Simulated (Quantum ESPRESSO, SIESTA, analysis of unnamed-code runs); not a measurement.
# V_O (site 2) in ZrO2 (P2_1/c): how far do the levels depend on the basis and the k-points? (SIESTA), part 2 of 4

Question: at which Fermi levels does V_O (site 2) in ZrO2 (P2_1/c) change its charge, and how much of the answer depends on the basis and the k-points? The model is a cell of 96 host atoms with 1 O taken out.

SIESTA 5.4.2; SIESTA numerical-orbital DFT, PBEsol, DZP basis, PseudoDojo 0.4.1 potentials converted to PSML; charged supercells in a uniform background, point-charge correction with alignment at far sites.

So far. Step 4 (Band edges): The gap at this level is 3.29 eV.

## 5. Relaxing each charge state

Level of this step: SIESTA numerical-orbital DFT, PBEsol, DZP basis, PseudoDojo 0.4.1 potentials converted to PSML; relaxation of all atoms of a defect supercell at fixed charge in a uniform background (SIESTA).

Each state starts from the atoms near the defect displaced at random, so that no symmetry of the ideal site is imposed. An odd electron count needs spin polarisation, and the total moment is held fixed to keep the state apart from its neighbours in spin. Basis functions without a nucleus stand at the vacant site, for electrons that may collect there. Charge −1 is shown in full.

defect.fdf reads:

```
SystemName                      Zr32O63
SystemLabel                     defect
NumberOfSpecies                 3
NumberOfAtoms                   96
%block ChemicalSpeciesLabel
  1   40 Zr
  2    8 O
  3   -8 O_ghost
%endblock ChemicalSpeciesLabel
LatticeConstant                 1.0 Ang
%block LatticeVectors
    10.318322000    -0.000002000     0.001048000
    -0.000002000    10.502016000     0.000004000
    -1.748416000     0.000004000    10.455782000
%endblock LatticeVectors
AtomicCoordinatesFormat         Fractional
%block AtomicCoordinatesAndAtomicSpecies
     0.359852922     0.481219956     0.398754851  1
     0.361051068     0.271246601     0.145079109  1
     0.138948738     0.228753494     0.354920891  1
     0.138948493     0.021246764     0.104920827  1
[... 1 atom line left out ...]
     0.037384598     0.172593282     0.167273106  2
[... 4 atom lines left out ...]
     0.464091549     0.327362694     0.337462015  2
     0.462615115     0.422593109     0.082726810  2
     0.361050683     0.478754474     0.895079460  1
[... 1 atom line left out ...]
     0.138948738     0.228753494     0.854920891  1
[... 3 atom lines left out ...]
     0.276198255     0.129011565     0.508659422  2
[... 4 atom lines left out ...]
     0.466298848     0.425596317     0.584259905  2
     0.361050683     0.978754474     0.395079460  1
[... 4 atom lines left out ...]
     0.037384598     0.672593282     0.167273106  2
[... 10 atom lines left out ...]
     0.037384481     0.577407367     0.917273095  2
[... 1 atom line left out ...]
     0.276198255     0.629011565     0.508659422  2
[... 6 atom lines left out ...]
     0.860107026     0.268935622     0.140904830  1
     0.639972890     0.233406330     0.354904822  1
     0.638948493     0.021246764     0.104920827  1
[... 1 atom line left out ...]
     0.541117115     0.171881849     0.164887133  2
     0.776198255     0.129011565     0.008659422  2
[... 1 atom line left out ...]
     0.776303840     0.121173344     0.253964419  2
     0.961621022     0.327454926     0.337185999  2
     0.962615115     0.422593109     0.082726810  2
[... 1 atom line left out ...]
     0.864286379     0.274370147     0.643859340  1
     0.637159674     0.229926333     0.858870124  1
     0.643111458     0.019059792     0.604331943  1
     0.537384481     0.077407367     0.917273095  2
[... 1 atom line left out ...]
     0.778988363     0.125534906     0.507315817  2
     0.724539592     0.383205074     0.743576904  2
     0.780365259     0.121631167     0.761743828  2
     0.723801471     0.370988721     0.991340674  2
     0.958105516     0.325525826     0.832169335  2
     0.958357047     0.421143553     0.580180022  2
     0.861050683     0.978754474     0.395079460  1
     0.861051068     0.771246601     0.145079109  1
[... 1 atom line left out ...]
     0.640991107     0.520857215     0.109520723  1
     0.537281300     0.582164843     0.417408255  2
     0.537384598     0.672593282     0.167273106  2
     0.776198255     0.629011565     0.008659422  2
[... 2 atom lines left out ...]
     0.723801471     0.870988721     0.491340674  2
     0.962615289     0.827407194     0.332726798  2
[... 3 atom lines left out ...]
     0.638948738     0.728753494     0.854920891  1
[... 1 atom line left out ...]
     0.537384481     0.577407367     0.917273095  2
[... 1 atom line left out ...]
     0.777453711     0.627528907     0.513177760  2
     0.723801480     0.879011561     0.741340718  2
[... 1 atom line left out ...]
     0.723801471     0.870988721     0.991340674  2
[... 2 atom lines left out ...]
     0.723801471     0.370988721     0.491340674  3
%endblock AtomicCoordinatesAndAtomicSpecies
%block kgrid.MonkhorstPack
    1   0   0  0.25
    0   1   0  0.25
    0   0   1  0.25
%endblock kgrid.MonkhorstPack
XC.Functional                   GGA
XC.Authors                      PBEsol
PAO.BasisSize                   DZP
PAO.EnergyShift                 0.005 Ry
Mesh.Cutoff                     300 Ry
NetCharge                       -1.0
Spin                            polarized
%block DM.InitSpin
    49   0.200
    51   0.200
    61   0.200
    71   0.200
    87   0.200
%endblock DM.InitSpin
Spin.Fix                        true
Spin.Total                      1.0
OccupationFunction              FD
ElectronicTemperature           0.01 eV
MaxSCFIterations                150
SCF.MustConverge                true
SCF.Mixer.Method                Pulay
SCF.Mixer.Weight                0.1
SCF.Mixer.History               10
SCF.DM.Tolerance                3.0e-4
SCF.H.Tolerance                 3.0e-3 eV
WriteForces                     true
Charge.Mulliken                 end
SaveRho                         true
SaveElectrostaticPotential      true
Charge.Hirshfeld                end
Charge.Voronoi                  end
MD.TypeOfRun                    Broyden
MD.Steps                        90
MD.MaxForceTol                  0.04 eV/Ang
MD.MaxDispl                     0.15 Ang
WriteCoorStep                   true
AtomCoorFormatOut               Fractional
%block Geometry.Constraints
  atom [96]
%endblock Geometry.Constraints
```

On the command line:

```bash
OMP_NUM_THREADS=1 siesta defect.fdf > defect.out
```

Output:

```text
Version         : 5.4.2

                           ***********************
                           *  WELCOME TO SIESTA  *
                           ***********************

[...]
reinit: Reading from file defect.fdf

reinit: -----------------------------------------------------------------------
reinit: System Name: Zr32O63
reinit: -----------------------------------------------------------------------
reinit: System Label: defect
reinit: -----------------------------------------------------------------------

[...]
initatom: Reading input for the pseudopotentials and atomic orbitals ----------
Species number:   1 Atomic number:   40 Label: Zr
Species number:   2 Atomic number:    8 Label: O
Species number:   3 Atomic number:   -8 Label: O_ghost (floating PAOs)

[... pseudopotential checks and orbital generation ...]

prinput: Basis input

PAO.BasisType split

%block ChemicalSpeciesLabel
    1   40 Zr                      # Species index, atomic number, species label
    2    8 O                       # Species index, atomic number, species label
    3   -8 O_ghost                 # Species index, atomic number, species label
%endblock ChemicalSpeciesLabel

%block PAO.Basis                 # Define Basis set
# WARNING: This information might be incomplete!
Zr                    5                    # Species label, number of l-shells
 n=4   0   1                         # n, l, Nzeta
   3.360
   1.000
 n=5   0   2                         # n, l, Nzeta
   8.496      6.198
   1.000      1.000
 n=4   1   1                         # n, l, Nzeta
   3.882
   1.000
 n=5   1   1                         # n, l, Nzeta
   8.496
   1.000
 n=4   2   2                         # n, l, Nzeta
   6.844      4.603
   1.000      1.000
O                     2                    # Species label, number of l-shells
 n=2   0   2                         # n, l, Nzeta
   3.812      2.360
   1.000      1.000
 n=2   1   2 P   1                   # n, l, Nzeta, Polarization, NzetaPol
   4.715      2.899
   1.000      1.000
O_ghost               2                    # Species label, number of l-shells
 n=2   0   2                         # n, l, Nzeta
   3.812      2.360
   1.000      1.000
 n=2   1   2 P   1                   # n, l, Nzeta, Polarization, NzetaPol
[...]
%endblock PAO.Basis

prinput: ----------------------------------------------------------------------

coor:   Atomic-coordinates input format  =     Fractional

[...]
siesta: System type = bulk

initatomlists: Number of atoms, orbitals, and projectors:     96  1440  1395

[... echo of the settings ...]

siesta: k-grid: Number of k-points = 1
siesta: k-points from Monkhorst-Pack grid
siesta: k-cutoff (effective) =     5.159 Ang
siesta: k-point supercell and displacements
siesta: k-grid:     1     0     0      0.250
siesta: k-grid:     0     1     0      0.250
siesta: k-grid:     0     0     1      0.250

diag: Algorithm                                     = D&C
diag: Absolute tolerance                            =  0.100E-15
diag: Orthogonalization factor                      =  0.100E-05

superc: Internal auxiliary supercell:     3 x     3 x     3  =      27
superc: Number of atoms, orbitals, and projectors:   2592  38880  37665

siesta: Constraint (1): pos
  [ 96 ]

                     ====================================
                        Begin Broyden opt. move =      0
                     ====================================

[...]
superc: Internal auxiliary supercell:     3 x     3 x     3  =      27
superc: Number of atoms, orbitals, and projectors:   2592  38880  37665

outcell: Unit cell vectors (Ang):
       10.318322   -0.000002    0.001048
       -0.000002   10.502016    0.000004
       -1.748416    0.000004   10.455782

outcell: Cell vector modules (Ang)   :   10.318322   10.502016   10.600959
outcell: Cell angles (23,13,12) (deg):     90.0000     99.4873     90.0000
outcell: Cell volume (Ang**3)        :   1133.0411
[...]
Initializing Density Matrix...

[...]
DM filled with atomic data (user-defined):
Note: For starting DM, Qtot, Tr[D*S] =        763.00000000        762.00000000

InitMesh: MESH = 108 x 120 x 120 = 1555200
InitMesh: Mesh cutoff (required, used) =   300.000   311.239 Ry

[...]
iscf     Eharris(eV)        E_KS(eV)     FreeEng(eV)     dDmax     Ef_up Ef_dn(eV) dHmax(eV)
   scf:    1   -71738.658920   -72286.005768   -72286.005870  0.878929 -3.736748 -5.152471 11.704318
[...]
scf:    2   -61694.147061   -69024.010029   -69024.017624  0.765910 -4.776635 -4.822572 66.102408
[...]
scf:    3   -72532.687625   -72442.963514   -72442.963573  0.787293 -4.057090 -5.390305  5.674853
[...]
scf:    4   -72490.386159   -72473.744730   -72473.744855  0.041089 -4.184616 -5.380851  2.325309
[...]
scf:    5   -72475.379665   -72474.624112   -72474.624313  0.023929 -4.187784 -5.313077  1.655137
[...]
scf:    6   -72476.340431   -72475.583791   -72475.583983  0.006951 -4.222636 -5.328915  1.305852
[...]
scf:    7   -72476.292527   -72476.245377   -72476.245833  0.036859 -4.376589 -5.314475  0.959504
[...]
scf:    8   -72476.480539   -72476.387592   -72476.387905  0.006846 -4.395065 -5.370833  0.427934
[...]
scf:    3   -72477.132165   -72477.127954   -72477.128149  0.018682 -4.391784 -5.334504  0.008135
[...]
scf:    4   -72477.128018   -72477.127993   -72477.128188  0.000094 -4.391830 -5.334566  0.003246
[...]
scf:    5   -72477.128010   -72477.128002   -72477.128196  0.000080 -4.391842 -5.334565  0.003210
[...]
scf:    6   -72477.128014   -72477.128008   -72477.128203  0.000067 -4.391848 -5.334608  0.002187
     spin moment: {S} , |S| = {        0.0        0.0    1.00000 }     1.00000

SCF Convergence by DM+H criterion
[...]
SCF cycle converged after 6 iterations

[...]
siesta: E_KS(eV) =           -72477.1280

siesta: Atomic forces (eV/Ang):
     1   -0.004036   -0.002256   -0.004288
     2    0.006332   -0.000925   -0.001535
     3   -0.003623   -0.001747   -0.005115
     4    0.001151   -0.000674    0.001185
     5   -0.002164   -0.004343   -0.001380
     6    0.002622    0.009619   -0.007499
     7    0.003959   -0.002369   -0.001790
     8    0.004299   -0.000933   -0.003803
     9    0.000487   -0.003230   -0.007775
    10   -0.001791   -0.006262    0.005427
[...]
92   -0.006742   -0.009524    0.000530
    93    0.004001    0.000707    0.002953
    94   -0.014433   -0.004573    0.013949
    95   -0.015103    0.016968    0.012529
    96   -0.003346    0.000298    0.000433
   Tot   -0.007292   -0.013976    0.004863
   Max    0.032276
   Res    0.008768    sqrt( Sum f_i^2 / 3N )
   Max    0.032276    constrained

Stress tensor Voigt[x,y,z,yz,xz,xy] (kbar):        4.26        4.10        6.89       -1.44        2.43        1.69
[...]
outcoor: Relaxed atomic coordinates (fractional):
    0.36078707    0.47829916    0.39543902   1       1  Zr
    0.36249497    0.27122133    0.14599655   1       2  Zr
    0.13917785    0.22869158    0.35504661   1       3  Zr
    0.13915694    0.02120190    0.10532020   1       4  Zr
    0.03821015    0.07609758    0.41698441   2       5  O
    0.03760631    0.17270830    0.16667725   2       6  O
    0.27658616    0.12887378    0.00902277   2       7  O
    0.22425712    0.37888913    0.24157941   2       8  O
    0.27698446    0.12111640    0.25893525   2       9  O
    0.22322482    0.37108484    0.49220190   2      10  O
    0.46369960    0.32789750    0.33394649   2      11  O
    0.46239168    0.42375615    0.08356639   2      12  O
    0.36086381    0.47875932    0.89540055   1      13  Zr
    0.36045654    0.27165725    0.64557856   1      14  Zr
    0.13860317    0.22893261    0.85546735   1      15  Zr
    0.13920381    0.02155419    0.60515971   1      16  Zr
    0.03813279    0.07611038    0.91676484   2      17  O
    0.03934727    0.17353140    0.66671046   2      18  O
[...]
0.36176971    0.97901247    0.39544050   1      25  Zr
    0.36075097    0.77148617    0.14546784   1      26  Zr
[...]
0.63936639    0.52169862    0.10594449   1      75  Zr
[...]
0.86087899    0.97861080    0.89500518   1      84  Zr
    0.86053610    0.77129220    0.64499231   1      85  Zr
    0.63902389    0.72891295    0.85565898   1      86  Zr
    0.63882506    0.52189300    0.60574144   1      87  Zr
[...]
0.72377466    0.87866131    0.74150019   2      91  O
    0.77622854    0.62099548    0.75947335   2      92  O
    0.72352312    0.87101856    0.99163383   2      93  O
    0.96247097    0.82688820    0.83290334   2      94  O
    0.96196079    0.92360940    0.58329250   2      95  O
    0.72380147    0.37098872    0.49134067   3      96  O_ghost

[...]
siesta: Final energy (eV):
siesta:  Band Struct. =  -16969.682148
siesta:       Kinetic =   31526.931946
siesta:       Hartree =   13196.262130
[...]
siesta:         Exch. =  -14582.533312
siesta:         Corr. =   -1200.766645
[...]
siesta:   Exch.-corr. =  -15783.299957
siesta:  Ion-electron =  -59653.288652
siesta:       Ion-ion =  -41763.733475
[...]
siesta:         Total =  -72477.128008
siesta:      Fermi_up =      -4.391848
siesta:      Fermi_dn =      -5.334608

siesta: Stress tensor (static) (eV/Ang**3):
siesta:     0.002658    0.001054    0.001515
siesta:     0.001054    0.002559   -0.000901
siesta:     0.001514   -0.000900    0.004298

siesta: Cell volume =       1133.041059 Ang**3

siesta: Pressure (static):
siesta:                Solid            Molecule  Units
siesta:          -0.00003454         -0.00003467  Ry/Bohr**3
siesta:          -0.00317168         -0.00318312  eV/Ang**3
siesta:          -5.08158760         -5.09991415  kBar

[...]
mulliken: Qtot =      382.000

[...]
mulliken: Qtot =      381.000

Mulliken Atomic Populations:
Atom #   charge [q] valence [e]      Sz [e]  Species
     1     1.491770   10.508230    0.037297  Zr
     2     1.498507   10.501493    0.023639  Zr
     3     1.493496   10.506504    0.046280  Zr
     4     1.499205   10.500795    0.021969  Zr
     5    -0.710832    6.710832   -0.000597  O
     6    -0.708522    6.708522   -0.002153  O
     7    -0.818395    6.818395    0.000896  O
     8    -0.819373    6.819373   -0.000535  O
     9    -0.819778    6.819778   -0.000272  O
    10    -0.819512    6.819512    0.001141  O
    11    -0.708193    6.708193   -0.002450  O
    12    -0.710535    6.710535   -0.001603  O
    13     1.502443   10.497557    0.012574  Zr
    14     1.497999   10.502001    0.033235  Zr
    15     1.501619   10.498381    0.014616  Zr
    16     1.496718   10.503282    0.016083  Zr
    17    -0.711578    6.711578   -0.000983  O
    18    -0.711190    6.711190   -0.001070  O
[...]
25     1.501132   10.498868    0.014720  Zr
    26     1.500786   10.499214    0.021175  Zr
[...]
75     1.497839   10.502161    0.028405  Zr
[...]
84     1.501420   10.498580    0.017815  Zr
    85     1.500908   10.499092    0.016731  Zr
    86     1.501583   10.498417    0.011168  Zr
    87     1.308751   10.691249    0.052308  Zr
[...]
91    -0.818170    6.818170   -0.000764  O
    92    -0.819369    6.819369   -0.001159  O
    93    -0.818560    6.818560    0.000756  O
    94    -0.710692    6.710692   -0.000393  O
    95    -0.712345    6.712345   -0.000979  O
    96     5.917888    0.082112   -0.000038  O_ghost
 Total     5.000000                1.000000

[...]
Job completed
```

The steps and moves of this run count from the displaced start.

Step by step:

| step | energy less that of the first step (eV) | largest force (eV/Å) |
| --- | --- | --- |
| 0 | 0.0000 | 1.7379 |
| 1 | -0.4515 | 0.7114 |
| 2 | -0.5960 | 0.4705 |
| 3 | -0.6515 | 0.2850 |
| 4 | -0.6766 | 0.1505 |
| 5 | -0.6888 | 0.0983 |
| 6 | -0.6945 | 0.0723 |
| 7 | -0.6986 | 0.0561 |
| 8 | -0.7015 | 0.0427 |

The atoms that moved most (Å):

| atom | dx | dy | dz | length |
| --- | --- | --- | --- | --- |
| O67 | 0.003 | -0.057 | -0.075 | 0.094 |
| O66 | -0.044 | 0.060 | 0.009 | 0.075 |
| Zr63 | -0.050 | 0.036 | 0.010 | 0.062 |
| O58 | 0.030 | -0.010 | -0.051 | 0.060 |
| Zr50 | 0.004 | 0.023 | 0.055 | 0.060 |
| Zr87 | -0.025 | 0.049 | 0.023 | 0.060 |
| O76 | 0.007 | -0.058 | 0.001 | 0.058 |
| O92 | 0.013 | 0.032 | 0.044 | 0.056 |

The atoms nearest to the centre after the run:

| atom | distance (Å) |
| --- | --- |
| Zr51 | 2.134 |
| Zr49 | 2.150 |
| Zr61 | 2.221 |
| Zr87 | 2.259 |
| O71 | 2.531 |
| O66 | 2.573 |
| O67 | 2.599 |
| O56 | 2.610 |

Energies on the run's own zero. States near gap, by row:

| spin | k | band | energy (eV) | filled by count |
| --- | --- | --- | --- | --- |
| up | 0 | 378 | -8.073 | 1 |
| up | 0 | 379 | -7.936 | 1 |
| up | 0 | 380 | -7.913 | 1 |
| up | 0 | 381 | -5.7 | 1 |
| up | 0 | 382 | -4.459 | 1 |
| up | 0 | 383 | -4.325 | 0 |
| up | 0 | 384 | -4.169 | 0 |
| up | 0 | 385 | -4.08 | 0 |
| up | 0 | 386 | -4.029 | 0 |
| down | 0 | 377 | -8.176 | 1 |
| down | 0 | 378 | -8.073 | 1 |
| down | 0 | 379 | -7.936 | 1 |
| down | 0 | 380 | -7.913 | 1 |
| down | 0 | 381 | -5.628 | 1 |
| down | 0 | 382 | -4.388 | 0 |
| down | 0 | 383 | -4.282 | 0 |
| down | 0 | 384 | -4.096 | 0 |
| down | 0 | 385 | -4.054 | 0 |

(Part 2 of 4 ends here.)

[Logs are printed without paths, hosts, clocks, repeated set-up lines and the standing remarks that a program may print on its own settings, such as how far it seeks lower states.]

[Hosts, paths, dates, database ids (printed as entryN), source tags and the programs' standing remarks are cut or masked in the printed files.]

[For some hosts the program warned that the k-mesh of the response run may be too coarse for force constants and the static dielectric constant; such warnings are not shown here.]

[Charge tables in the logs are Mulliken or Hirshfeld populations, whose sizes and signs can differ; where basis functions stand at a vacancy, SIESTA counts their charge against the missing atom's valence.]

[In relaxation paths of CP2K, step 0 can be the structure after the first move, since the trajectory file begins there, and the last row can be the final structure solved once more.]

[This study's Quantum ESPRESSO runs used version 7.5.]
